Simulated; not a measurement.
**MgH2O2 (model structure) sheet: optical absorption**

Wanted: the polarisability per area and the absorbance of a MgH2O2 (model structure) sheet. The structure is a model built here, which may or may not match a known phase.

Method: DFT, PBE, plane-wave PAW, default files, scalar-relativistic, independent-particle optical response without local fields.

## 1. The starting structure

The cell holds 5 atoms: 1 Mg, 2 O and 2 H. Cell: a = 3.540 Å, b = 3.540 Å, c = 29.080 Å, α = 90.0°, β = 90.0°, γ = 60.0°. All Ca replaced by Mg in a single layer of CaH2O2. Vacuum lies along c. The height across the vacuum is the one that the program set for its solve, not the one typed.

## 2. Relaxation

The structure was built or cut out here, so it is relaxed before any spectrum is computed.

This step: DFT, PBE, plane-wave PAW, default files, scalar-relativistic, relaxation.

The input, input.yaml:

```yaml
crystal:
  lattice:
    - [3.53973653, 0.0, 0.0]
    - [1.76986826, 3.06550176, 0.0]
    - [0.0, 0.0, 18.88545421]
  atoms:
    - { symbol: Mg, position: [0.66666667, 0.66666667, 0.52956802] }
    - { symbol: O, position: [0.0, 0.0, 0.47741766] }
    - { symbol: O, position: [0.33333333, 0.33333333, 0.56988978] }
    - { symbol: H, position: [0.0, 0.0, 0.43011022] }
    - { symbol: H, position: [0.33333333, 0.33333333, 0.52221932] }
  periodic: [true, true, false]
kpoints:
  mp_grid: { grid: [9, 9, 1] }
scf:
  occupations: { method: fermi_dirac, width: 0.05 }
hamiltonian:
  xc: pbe
  pseudopotentials: { kind: paw }
output:
  forces: true
  stress: true
relax:
  f_tol: 0.02
  max_steps: 50
  cell: {}
```

Launch:

```bash
$ dft run input.yaml --threads 4 --pin off --max-ram 8192MiB --backend cpu --events-out ev --progress --plain --runs-dir out
```

Numbers of over 12 decimals in the logs are rounded to 6 here.

The program printed:

```text
Warning: crystal.periodic: the lattice vector that does not repeat stood 0.000° off the slab's normal, 18.885 Å along it as the deck builds it. The run solves the slab on a vector along the normal, 29.080 Å long, with every atom where it was (on the deck's vector they left 16.25 Å outside them, and the widest stretch free of ions among them is 0.89 Å). A fractional position that the run reports is one of the run's ce [...]
crystal.periodic: the lattice vector that does not repeat stood 0.000° off the slab's normal, 18.885 Å along it as the deck builds it. The run solves the slab on a vector along the normal, 29.080 Å long, with every atom where it was (on the deck's vector they left 16.25 Å outside them, and the widest stretch free of ions among them is 0.89 Å). A fractional position that the run reports is one of the run's cell, which [...]
Engine: dft, x86_64-unknown-linux-gnu
Pseudopotentials: kind: paw
Pseudopotential: Mg, paw, valence charge 10, recommended cutoff 420 eV (normal), Mg.paw
Pseudopotential: O, paw, valence charge 6, recommended cutoff 420 eV (normal), O.paw
Pseudopotential: H, paw, valence charge 1, recommended cutoff 420 eV (normal), H.paw
Functional definition: PBE
  parameter kappa = 0.804
  parameter beta = 0.066725
  exchange = pbe_x(kappa = kappa, mu = beta*pi^2/3)
  correlation = pbe_c(beta = beta)
Crystal: 5 atoms, lattice volume = 315.545 Å³
Basis set: ecut = 420 eV, 6091 PW (Γ), exchange–correlation on 48×48×400 points (8 copies of the dense FFT grid, shifted against one another)
Bands: 17, of which v1, the nominal top of the filled ones, is band 12 counted from 1 (11 counted from 0)
Symmetry: 6 space group operations
Space group: P3m1 (ITA 156), of the structure as read, at distance tolerance 6.8e-5 Å
k-points: 12 of 81 (time reversal used)
Non-local potential: Mg, projectors of the file, l = 0: 3, l = 1: 2, l = 2: 1
Non-local potential: O, projectors of the file, l = 0: 2, l = 1: 2, l = 2: 1
Non-local potential: H, projectors of the file, l = 0: 2, l = 1: 1
PAW form: soft (Blöchl's): semilocal exchange-correlation on the pseudo side does not see the compensation charge
PAW one-centre angular grid: Mg, 110 points (default); XC on 64 Gauss nodes
PAW one-centre angular grid: O, 110 points (default); XC on 64 Gauss nodes
PAW one-centre angular grid: H, 110 points (default); XC on 64 Gauss nodes
Initial density: superposition of atomic densities (neutral atoms: chi_scale 0, normalization atom), corrected by the library's trained network
Initial wavefunctions: pseudopotential atomic-orbital guess
Functional: x = pbe(κ = 0.804, μ = 0.219515), c = pbe(β = 0.066725)
SCF iter   1: F=—  HF=-3092.288841 eV  |F-HF|=—  |Δ(HF+E_count)|=         —  Δρ=2.14e-3  dr2=4.52e-2  ethr=1.77e-3  ⟨swp⟩=8.8  Hψ=1387  notcnv=0
preconditioner: auto → none  [insulator: Δε(μ)=3.459 eV  Ē_g=13.694 eV  σ=0.050 eV  W_gap=1.00  n_scr=16 (ndim 8)  ℏωp=8.4 eV  f_vac=0.827  D(μ)=0.00/eV (n_scr^D=0)  ε∞_Penn≈1.4]
SCF iter   2: F=—  HF=-3092.278207 eV  |F-HF|=—  |Δ(HF+E_count)|=   1.06e-2  Δρ=2.27e-3  dr2=1.66e-2  ethr=1.88e-4  ⟨swp⟩=4.2  Hψ=549  notcnv=0  defer=12
SCF iter   3: F=—  HF=-3092.274418 eV  |F-HF|=—  |Δ(HF+E_count)|=   3.79e-3  Δρ=6.40e-4  dr2=1.23e-3  ethr=6.92e-5  ⟨swp⟩=2.2  Hψ=324  notcnv=0  defer=12
SCF iter   4: F=—  HF=-3092.274095 eV  |F-HF|=—  |Δ(HF+E_count)|=   3.23e-4  Δρ=2.40e-4  dr2=1.75e-4  ethr=5.13e-6  ⟨swp⟩=3.0  Hψ=324  notcnv=0  defer=12
SCF iter   5: F=—  HF=-3092.274120 eV  |F-HF|=—  |Δ(HF+E_count)|=   2.50e-5  Δρ=4.91e-5  dr2=4.77e-6  ethr=7.27e-7  ⟨swp⟩=2.2  Hψ=319  notcnv=0  defer=12
SCF iter   6: F=—  HF=-3092.274116 eV  |F-HF|=—  |Δ(HF+E_count)|=   4.66e-6  Δρ=3.41e-5  dr2=2.81e-6  ethr=1.99e-8  ⟨swp⟩=3.7  Hψ=455  notcnv=0  defer=12
SCF iter   7: F=-3092.274116 eV  HF=-3092.274116 eV  |F-HF|=2.21e-8  |Δ(HF+E_count)|=   1.84e-7  Δρ=5.96e-6  dr2=3.71e-8  ethr=4.17e-10  ⟨swp⟩=4.9  Hψ=918  notcnv=0
SCF 1 converged in 7 iterations: F = -3092.274116 eV  dr2 = 3.71e-8
  greatest PAW one-centre occupation: 1.000 electrons in one spin orbital (limit 2), on the Mg atom at site 0 (counted from 0), in its partial waves of l = 0
relax step   1: F+E_penalty+E_count = -3092.27411593 eV  Δ(F+E_penalty+E_count) = +0.000e0 eV  max|allowed force component| = 4.892e0 eV/Å  Δτ_max = 0.0000 Å  P = -2.078 N/m  Ω = 315.545 Å³  fix = [c, alpha, beta]  reactions: c -0.000 N/m  (7 SCF iters, dr2 threshold 1.00e-7 eV, accepted)
Crystal: 5 atoms, lattice volume = 306.311 Å³
Basis set: ecut = 420 eV, 5983 PW (Γ), exchange–correlation on 48×48×400 points (8 copies of the dense FFT grid, shifted against one another)
Initial density: handed on by an earlier stage of this run
Initial wavefunctions: those handed on with the density
iter 1 solved again at ethr=8.79e-4 eV; its pass at ethr=3.10e-3 eV (dr2=2.11e-1 eV) is discarded
SCF iter   1: F=—  HF=-3092.806003 eV  |F-HF|=—  |Δ(HF+E_count)|=         —  Δρ=1.01e-2  dr2=2.26e-1  ethr=8.79e-4  ⟨swp⟩=1.8  Hψ=1495  notcnv=0
eigensolver tolerance schedule calibrated: the retry pair's looser diagonalisation under-reported the residual by θ = 0.06 (0.12/decade); ethr = c·dr2/N_el runs at the constant in force after the calibration composes with the one it found (an armed cap, an earlier calibration), c = 7.3e-2
preconditioner: auto → none  [insulator: Δε(μ)=3.056 eV  Ē_g=13.159 eV  σ=0.050 eV  W_gap=1.00  n_scr=16 (ndim 8)  ℏωp=8.5 eV  f_vac=0.813  D(μ)=0.00/eV (n_scr^D=0)  ε∞_Penn≈1.4]
SCF iter   2: F=—  HF=-3092.763510 eV  |F-HF|=—  |Δ(HF+E_count)|=   4.25e-2  Δρ=4.51e-3  dr2=5.34e-2  ethr=6.86e-4  ⟨swp⟩=3.8  Hψ=733  notcnv=0  defer=12
SCF iter   3: F=—  HF=-3092.751125 eV  |F-HF|=—  |Δ(HF+E_count)|=   1.24e-2  Δρ=2.31e-3  dr2=5.65e-3  ethr=1.62e-4  ⟨swp⟩=3.8  Hψ=420  notcnv=0  defer=12
SCF iter   4: F=—  HF=-3092.751511 eV  |F-HF|=—  |Δ(HF+E_count)|=   3.86e-4  Δρ=7.57e-4  dr2=7.77e-4  ethr=1.72e-5  ⟨swp⟩=2.1  Hψ=340  notcnv=0  defer=12
SCF iter   5: F=—  HF=-3092.751617 eV  |F-HF|=—  |Δ(HF+E_count)|=   1.06e-4  Δρ=1.86e-4  dr2=4.21e-5  ethr=2.36e-6  ⟨swp⟩=2.1  Hψ=301  notcnv=0  defer=12
SCF iter   6: F=—  HF=-3092.751635 eV  |F-HF|=—  |Δ(HF+E_count)|=   1.79e-5  Δρ=7.86e-5  dr2=1.72e-5  ethr=1.28e-7  ⟨swp⟩=3.2  Hψ=369  notcnv=0  defer=12
SCF iter   7: F=—  HF=-3092.751633 eV  |F-HF|=—  |Δ(HF+E_count)|=   1.52e-6  Δρ=2.34e-5  dr2=8.30e-7  ethr=5.25e-8  ⟨swp⟩=2.2  Hψ=287  notcnv=0  defer=12
SCF iter   8: F=-3092.751634 eV  HF=-3092.751634 eV  |F-HF|=2.76e-8  |Δ(HF+E_count)|=   2.66e-7  Δρ=5.12e-6  dr2=4.36e-8  ethr=1.52e-9  ⟨swp⟩=5.8  Hψ=739  notcnv=0
SCF 2 converged in 8 iterations: F = -3092.751634 eV  dr2 = 4.36e-8
relax step   2: F+E_penalty+E_count = -3092.75163372 eV  Δ(F+E_penalty+E_count) = -4.775e-1 eV  max|allowed force component| = 1.369e0 eV/Å  Δτ_max = 0.1211 Å  P = -1.618 N/m  Ω = 306.311 Å³  energy of the carried Pulay correction = +6.556e-3 eV  fix = [c, alpha, beta]  reactions: c -0.000 N/m  (8 SCF iters, dr2 threshold 5.00e-7 eV, accepted)
Crystal: 5 atoms, lattice volume = 301.889 Å³
Basis set: ecut = 420 eV, 5863 PW (Γ), exchange–correlation on 48×48×400 points (8 copies of the dense FFT grid, shifted against one another)
iter 1 solved again at ethr=2.68e-4 eV; its pass at ethr=3.10e-3 eV (dr2=6.43e-2 eV) is discarded
SCF iter   1: F=—  HF=-3092.843625 eV  |F-HF|=—  |Δ(HF+E_count)|=         —  Δρ=6.29e-3  dr2=6.65e-2  ethr=2.68e-4  ⟨swp⟩=1.8  Hψ=1449  notcnv=0
preconditioner: auto → none  [insulator: Δε(μ)=3.798 eV  Ē_g=13.715 eV  σ=0.050 eV  W_gap=1.00  n_scr=16 (ndim 8)  ℏωp=8.5 eV  f_vac=0.820  D(μ)=0.00/eV (n_scr^D=0)  ε∞_Penn≈1.4]
SCF iter   2: F=—  HF=-3092.825333 eV  |F-HF|=—  |Δ(HF+E_count)|=   1.83e-2  Δρ=2.52e-3  dr2=5.21e-3  ethr=2.68e-4  ⟨swp⟩=3.9  Hψ=370  notcnv=0  defer=1
SCF iter   3: F=—  HF=-3092.825941 eV  |F-HF|=—  |Δ(HF+E_count)|=   6.08e-4  Δρ=1.30e-3  dr2=2.31e-3  ethr=2.17e-5  ⟨swp⟩=2.8  Hψ=378  notcnv=0  defer=1
SCF iter   4: F=—  HF=-3092.825785 eV  |F-HF|=—  |Δ(HF+E_count)|=   1.56e-4  Δρ=5.78e-4  dr2=3.33e-4  ethr=9.62e-6  ⟨swp⟩=2.3  Hψ=332  notcnv=0  defer=2
SCF iter   5: F=—  HF=-3092.825801 eV  |F-HF|=—  |Δ(HF+E_count)|=   1.66e-5  Δρ=1.40e-4  dr2=1.50e-5  ethr=1.39e-6  ⟨swp⟩=2.2  Hψ=284  notcnv=0  defer=2
SCF iter   6: F=—  HF=-3092.825810 eV  |F-HF|=—  |Δ(HF+E_count)|=   9.12e-6  Δρ=3.18e-5  dr2=1.83e-6  ethr=6.23e-8  ⟨swp⟩=2.2  Hψ=311  notcnv=0  defer=2
SCF iter   7: F=-3092.825810 eV  HF=-3092.825810 eV  |F-HF|=4.42e-8  |Δ(HF+E_count)|=   5.68e-8  Δρ=6.82e-6  dr2=1.21e-7  ethr=2.08e-9  ⟨swp⟩=6.0  Hψ=815  notcnv=0
SCF 3 converged in 7 iterations: F = -3092.825810 eV  dr2 = 1.21e-7
relax step   3: F+E_penalty+E_count = -3092.82581036 eV  Δ(F+E_penalty+E_count) = -7.418e-2 eV  max|allowed force component| = 4.343e-1 eV/Å  Δτ_max = 0.0780 Å  P = -0.485 N/m  Ω = 301.889 Å³  energy of the carried Pulay correction = +9.765e-3 eV  fix = [c, alpha, beta]  reactions: c -0.000 N/m  (7 SCF iters, dr2 threshold 5.00e-7 eV, accepted)
[...]
relax step   4: F+E_penalty+E_count = -3092.83667530 eV  Δ(F+E_penalty+E_count) = -1.086e-2 eV  max|allowed force component| = 1.564e-1 eV/Å  Δτ_max = 0.0328 Å  P = -0.178 N/m  Ω = 298.551 Å³  energy of the carried Pulay correction = +1.222e-2 eV  fix = [c, alpha, beta]  reactions: c -0.000 N/m  (7 SCF iters, dr2 threshold 5.00e-7 eV, accepted)
[...]
relax step   5: F+E_penalty+E_count = -3092.83755335 eV  Δ(F+E_penalty+E_count) = -8.781e-4 eV  max|allowed force component| = 5.707e-2 eV/Å  Δτ_max = 0.0053 Å  P = -0.090 N/m  Ω = 298.206 Å³  energy of the carried Pulay correction = +1.247e-2 eV  fix = [c, alpha, beta]  reactions: c -0.000 N/m  (5 SCF iters, dr2 threshold 5.00e-7 eV, accepted)
[...]
relax step   6: F+E_penalty+E_count = -3092.83796964 eV  Δ(F+E_penalty+E_count) = -4.163e-4 eV  max|allowed force component| = 6.748e-3 eV/Å  Δτ_max = 0.0014 Å  P = -0.020 N/m  Ω = 297.772 Å³  energy of the carried Pulay correction = +1.279e-2 eV  fix = [c, alpha, beta]  reactions: c -0.000 N/m  (4 SCF iters, dr2 threshold 2.04e-7 eV, accepted)
[...]
relax step   7: F+E_penalty+E_count = -3092.82946433 eV  Δ(F+E_penalty+E_count) = +8.505e-3 eV  max|allowed force component| = 5.095e-3 eV/Å  Δτ_max = 0.0000 Å  P = -0.207 N/m  Ω = 297.772 Å³  fix = [c, alpha, beta]  reactions: c -0.000 N/m  stress off target by 2.07e-1 N/m on what of the cell is left free  SCF on the basis re-selected at this cell (its energy is not comparable with the rows above)  (7 SCF iters)
[...]
relax step   8: F+E_penalty+E_count = -3092.83062942 eV  Δ(F+E_penalty+E_count) = -1.165e-3 eV  max|allowed force component| = 2.501e-3 eV/Å  Δτ_max = 0.0018 Å  P = -0.018 N/m  Ω = 296.508 Å³  energy of the carried Pulay correction = +8.566e-4 eV  fix = [c, alpha, beta]  reactions: c -0.000 N/m  (5 SCF iters, dr2 threshold 6.70e-8 eV, accepted)
iter 1 solved again at ethr=1.97e-7 eV; its pass at ethr=3.10e-3 eV (dr2=4.73e-5 eV) is discarded
SCF iter   1: F=—  HF=-3092.829886 eV  |F-HF|=—  |Δ(HF+E_count)|=         —  Δρ=1.62e-5  dr2=1.49e-7  ethr=1.97e-7  ⟨swp⟩=4.7  Hψ=2098  notcnv=0
preconditioner: auto → none  [insulator: Δε(μ)=3.786 eV  Ē_g=13.825 eV  σ=0.050 eV  W_gap=1.00  n_scr=16 (ndim 8)  ℏωp=8.6 eV  f_vac=0.820  D(μ)=0.00/eV (n_scr^D=0)  ε∞_Penn≈1.4]
SCF iter   2: F=—  HF=-3092.829804 eV  |F-HF|=—  |Δ(HF+E_count)|=   8.18e-5  Δρ=7.63e-6  dr2=5.47e-8  ethr=6.19e-10  ⟨swp⟩=3.0  Hψ=415  notcnv=0
SCF iter   3: F=—  HF=-3092.829804 eV  |F-HF|=—  |Δ(HF+E_count)|=   4.16e-8  Δρ=4.18e-6  dr2=1.28e-8  ethr=2.28e-10  ⟨swp⟩=2.1  Hψ=296  notcnv=0
SCF iter   4: F=—  HF=-3092.829804 eV  |F-HF|=—  |Δ(HF+E_count)|=   1.58e-8  Δρ=4.48e-7  dr2=2.39e-10  ethr=5.32e-11  ⟨swp⟩=2.3  Hψ=316  notcnv=0
SCF iter   5: F=-3092.829804 eV  HF=-3092.829804 eV  |F-HF|=3.91e-11  |Δ(HF+E_count)|=  1.06e-10  Δρ=1.61e-7  dr2=2.54e-11  ethr=1.00e-12  ⟨swp⟩=6.5  Hψ=864  notcnv=0
SCF 9 converged in 5 iterations: F = -3092.829804 eV  dr2 = 2.54e-11
relax step   9: F+E_penalty+E_count = -3092.82980383 eV  Δ(F+E_penalty+E_count) = +8.256e-4 eV  max|allowed force component| = 2.192e-3 eV/Å  Δτ_max = 0.0000 Å  P = -0.027 N/m  Ω = 296.508 Å³  fix = [c, alpha, beta]  reactions: c -0.000 N/m  stress off target by 2.68e-2 N/m on what of the cell is left free  SCF on the basis re-selected at this cell (its energy is not comparable with the rows above)  (5 SCF iters)
basis re-selected at this cell: Δ(F+E_penalty+E_count) = +8.256e-4 eV, ΔP = -0.009 N/m vs the last step (what re-selecting the basis moved, of the pressure what is left beyond the Pulay correction that the steps carried, after the strain that the cell walked since its last selection, with what the two solves' SCF thresholds leave and, on support functions, any second-order correction that the steps lacked; it is no m [...]
SCF converged after 5 iterations
Free energy (F): -3092.829804 eV
Harris-Foulkes:  -3092.829804 eV  (|F-HF|=3.91e-11)
Internal energy: -3092.829804 eV  (E = F + TS)
E sigma→0 (E₀):  -3092.829804 eV
Fermi energy:    -4.103119 eV
--- Per-component energies (eV) ---
  E_band       = -623.904528
  E_kinetic    = 457.413850
  E_local      = -34465.316255  (includes V_loc(G=0)·N_el)
  E_nonlocal   = 194.492533
  E_hartree    = 16770.600579
  E_xc         = -195.612938
  E_vxc        = -250.233619  (∫ρ·V_xc dr)
  E_paw        = -610.202186  (= ΣΔE_a)
  E_vpaw       = -101.464765  (= ΣTr[D̂ρ^β])
  E_aug_tail   = 0.002480  (compensation charges beyond the density's cutoff)
  E_ewald      = 14755.792133
  E_smearing   = -0.000000  (= −TS)
  E_closure    = 0.000000  (closes the sum)
  Σ components = -3092.829804   (vs F -3092.829804, Δ=0.00e0)
--- Forces (eV/Å), atoms counted from 1 ---
  atom   1  Mg     0.00000000     0.00000000     0.00089671
  atom   2  O     -0.00000000    -0.00000000     0.00155429
  atom   3  O      0.00000000    -0.00000000    -0.00219172
  atom   4  H      0.00000000    -0.00000000    -0.00212283
  atom   5  H      0.00000000     0.00000000     0.00186363
  max |Σ_I F_I| component: 7.90e-8 eV/Å
--- 2D stress c σ (N/m, compression-positive) ---
       -0.026774      -0.000000      -0.000000
       -0.000000      -0.026774       0.000000
       -0.000000       0.000000      -0.000000
  P = ½ c Tr σ = -0.0268 N/m
--- Relaxed structure (7 steps of the walk, 7 accepted, 2 SCFs on fresh bases) ---
  F+E_penalty+E_count = -3092.82980383 eV   max|allowed force component| = 2.192e-3 eV/Å   (the final SCF, on the basis selected at the relaxed cell)
  cell:  # Å, volume = 296.5081 Å³
    - [3.431301, 2.7983188518286196e-9, 0]
    - [1.715650, 2.971593, 0]
    - [0, 0, 29.079601]
  atoms:
    - { symbol: Mg, position: [0.666667, 0.666667, 0.350623] }
    - { symbol: O, position: [-1.2893955822312042e-17, -3.3306690717488644e-17, 0.309030] }
    - { symbol: O, position: [0.333333, 0.333333, 0.370589] }
    - { symbol: H, position: [-1.3665678096901188e-17, -3.3306690716035187e-17, 0.275768] }
    - { symbol: H, position: [0.333333, 0.333333, 0.336557] }
```

Run time: 9.1 s. Hardware: 4 threads of AMD EPYC 7R43, shared host; peak memory 0.63 GiB; 32 s of CPU time.

With the open boundary the program solves in a cell lengthened to 29.1 Å along the normal; volumes below are of that cell.

The steps of the relaxation:

| step | energy less that of the first step (eV) | largest force component (eV/Å) | volume (Å³) |
| --- | --- | --- | --- |
| 1 | 0.0000 | 4.8924 | 315.54 |
| 2 | -0.4775 | 1.3693 | 306.31 |
| 3 | -0.5517 | 0.4343 | 301.89 |
| 4 | -0.5626 | 0.1564 | 298.55 |
| 5 | -0.5634 | 0.0571 | 298.21 |
| 6 | -0.5639 | 0.0067 | 297.77 |
| 7* | -0.5553 | 0.0051 | 297.77 |
| 8 | -0.5565 | 0.0025 | 296.51 |
| 9* | -0.5557 | 0.0022 | 296.51 |

Relaxation steps marked * repeat the geometry before them on a plane-wave basis chosen anew for their cell, so energy and pressure can jump there.

The run keeps the 6 symmetry operations that it works with, so distortions that break them were not tested.

```csv
cell as run,before,after,change
a (Å),3.540,3.431,-3.1 %
b (Å),3.540,3.431,-3.1 %
```

The atoms that moved most (Å, along periodic axes as changes of fractional coordinates times the final cell, across vacuum about the mean position):

```csv
atom,dx,dy,dz,length
Mg1,0.000,0.000,0.195,0.195
H4,0.000,0.000,-0.104,0.104
H5,0.000,0.000,-0.075,0.075
O2,0.000,0.000,-0.030,0.030
O3,0.000,0.000,0.014,0.014
```

The relaxed structure:

```cif
data_structure
_symmetry_space_group_name_H-M 'P 1'
_symmetry_Int_Tables_number 1
_cell_length_a 3.4313
_cell_length_b 3.4313
_cell_length_c 29.0796
_cell_angle_alpha 90.000
_cell_angle_beta 90.000
_cell_angle_gamma 60.000
_cell_volume 296.51
loop_
_atom_site_label
_atom_site_type_symbol
_atom_site_fract_x
_atom_site_fract_y
_atom_site_fract_z
_atom_site_occupancy
Mg1 Mg 0.66667 0.66667 0.35062 1
O2 O 0.00000 0.00000 0.30903 1
O3 O 0.33333 0.33333 0.37059 1
H4 H 0.00000 0.00000 0.27577 1
H5 H 0.33333 0.33333 0.33656 1
```

The relaxation ends with a largest force component of 0.0022 eV/Å.

[end of part 1 of 2]

[Logs are printed without paths, hosts, clocks, repeated set-up lines and the standing remarks that a program may print on its own settings, such as how far it seeks lower states.]

[Hosts, paths, dates, database ids (printed as entryN), source tags and the programs' standing remarks are cut or masked in the printed files.]
